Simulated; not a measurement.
## CsSnBr3, mode at q = (-0.5, -0.5, -0.5) of 24.0i cm⁻¹, pattern of space group no. 74: energy from the parent against largest atomic shift, fitted and tested on a withheld row

System: CsSnBr3, mode at q = (-0.5, -0.5, -0.5) of 24.0i cm⁻¹, pattern of space group no. 74, 2 Cs, 2 Sn and 6 Br in the cell. Cell as run: a = 8.153, b = 8.153, c = 8.153 Å, angles 90.0, 60.0, 60.0°, 10 atoms. From the study “What CsSnBr3 (Pm-3m) distorts into”.

Method: DFT PBEsol, scalar-relativistic, plane waves, PAW; PAW set soft_1. Settings shared by all rows: cutoff 420 eV, 6×6×6 k-mesh. Of the 4 patterns followed to their end from this parent, this one ends 0.573 meV/atom above the lowest, P4/mbm. Another end point lies within 1 meV/atom; how such a difference moves with mesh and cutoff was not tested. Each path keeps the symmetry of its pattern, so a lower phase may lie along a pattern not tried. Spin-orbit coupling is left out, which can matter for the heavy elements here. A phonon run warned that its eigensolver left some bands unconverged in a pass.

Computed values, one withheld:

```
largest atomic shift (Å)  energy from the parent (meV/atom)
                       0                              0.000
                    0.04                             -0.048
                    0.08                             -0.191
                    0.14                                  ?
                    0.22                             -1.286
                    0.32                             -2.297
                    0.45                             -2.976
                     0.6                             -0.843
```

Q: What energy from the parent should the row at largest atomic shift = 0.14 Å hold? Fit a suitable law to the other rows.

**Law.** Measured from the parent, where it is zero, the energy is expanded in even powers of the amplitude, as for a mode whose two signs are alike. In symbols, E = c2 u² + c4 u⁴ + c6 u⁶, with energy from the parent in meV/atom.

**Fit.** Least squares on 6 rows gives c2 = -30.2545, c4 = 75.9269 and c6 = 4.46891.

```
largest atomic shift (Å)  computed      fit  computed − fit
                    0.04    -0.048  -0.0482          0.0002
                    0.08    -0.191  -0.1905         -0.0005
                    0.22    -1.286  -1.2859         -0.0001
                    0.32    -2.297  -2.2971          0.0001
                    0.45    -2.976  -2.9760          0.0000
                     0.6    -0.843  -0.8430          0.0000
```

The quadratic term is negative, so the parent is unstable along this mode; the fit's minimum lies at u = 0.443 Å, 2.98 meV/atom down.

**Prediction.** At largest atomic shift = 0.14 Å the law predicts -0.5638 meV/atom. The computed value is -0.564 meV/atom, within one unit of its last digit of the prediction. The row lies between fitted rows, so this is an interpolation. The miss is of the size of the rounding of the printed values.

Wall times in the study that this comes from, which may hold more runs than are used here (PBEsol, CsSnBr3, cutoff 420 eV), all on 4 threads of Arm Neoverse V1, shared host:

| run | atoms | k-mesh | q-mesh | runs | wall time |
| --- | --- | --- | --- | --- | --- |
| SCF | 5 | 4×4×4 | – | 1 | 1.2 s |
| cell relaxation | 5 | 6×6×6 | – | 2 | 7.2 to 7.6 s each |
| DFPT phonons | 5 | 6×6×6 | – | 1 | 42 s |
| DFPT phonons | 5 | 6×6×6 | 2×2×2 | 3 | 3.9 to 4.7 min each |
| SCF | 5 | 6×6×6 | – | 2 | 2.1 to 2.8 s each |
| SCF | 10 | 6×6×6 | – | 32 | 7.3 to 20 s each |
| cell relaxation | 10 | 6×6×6 | – | 6 | 26 s to 1.7 min each |
| DFPT phonons | 10 | 6×6×6 | – | 3 | 18 to 32 min each |

[Logs are printed without paths, hosts, clocks, repeated set-up lines and the standing remarks that a program may print on its own settings, such as how far it seeks lower states.]

[Hosts, paths, dates, database ids (printed as entryN), source tags and the programs' standing remarks are cut or masked in the printed files.]
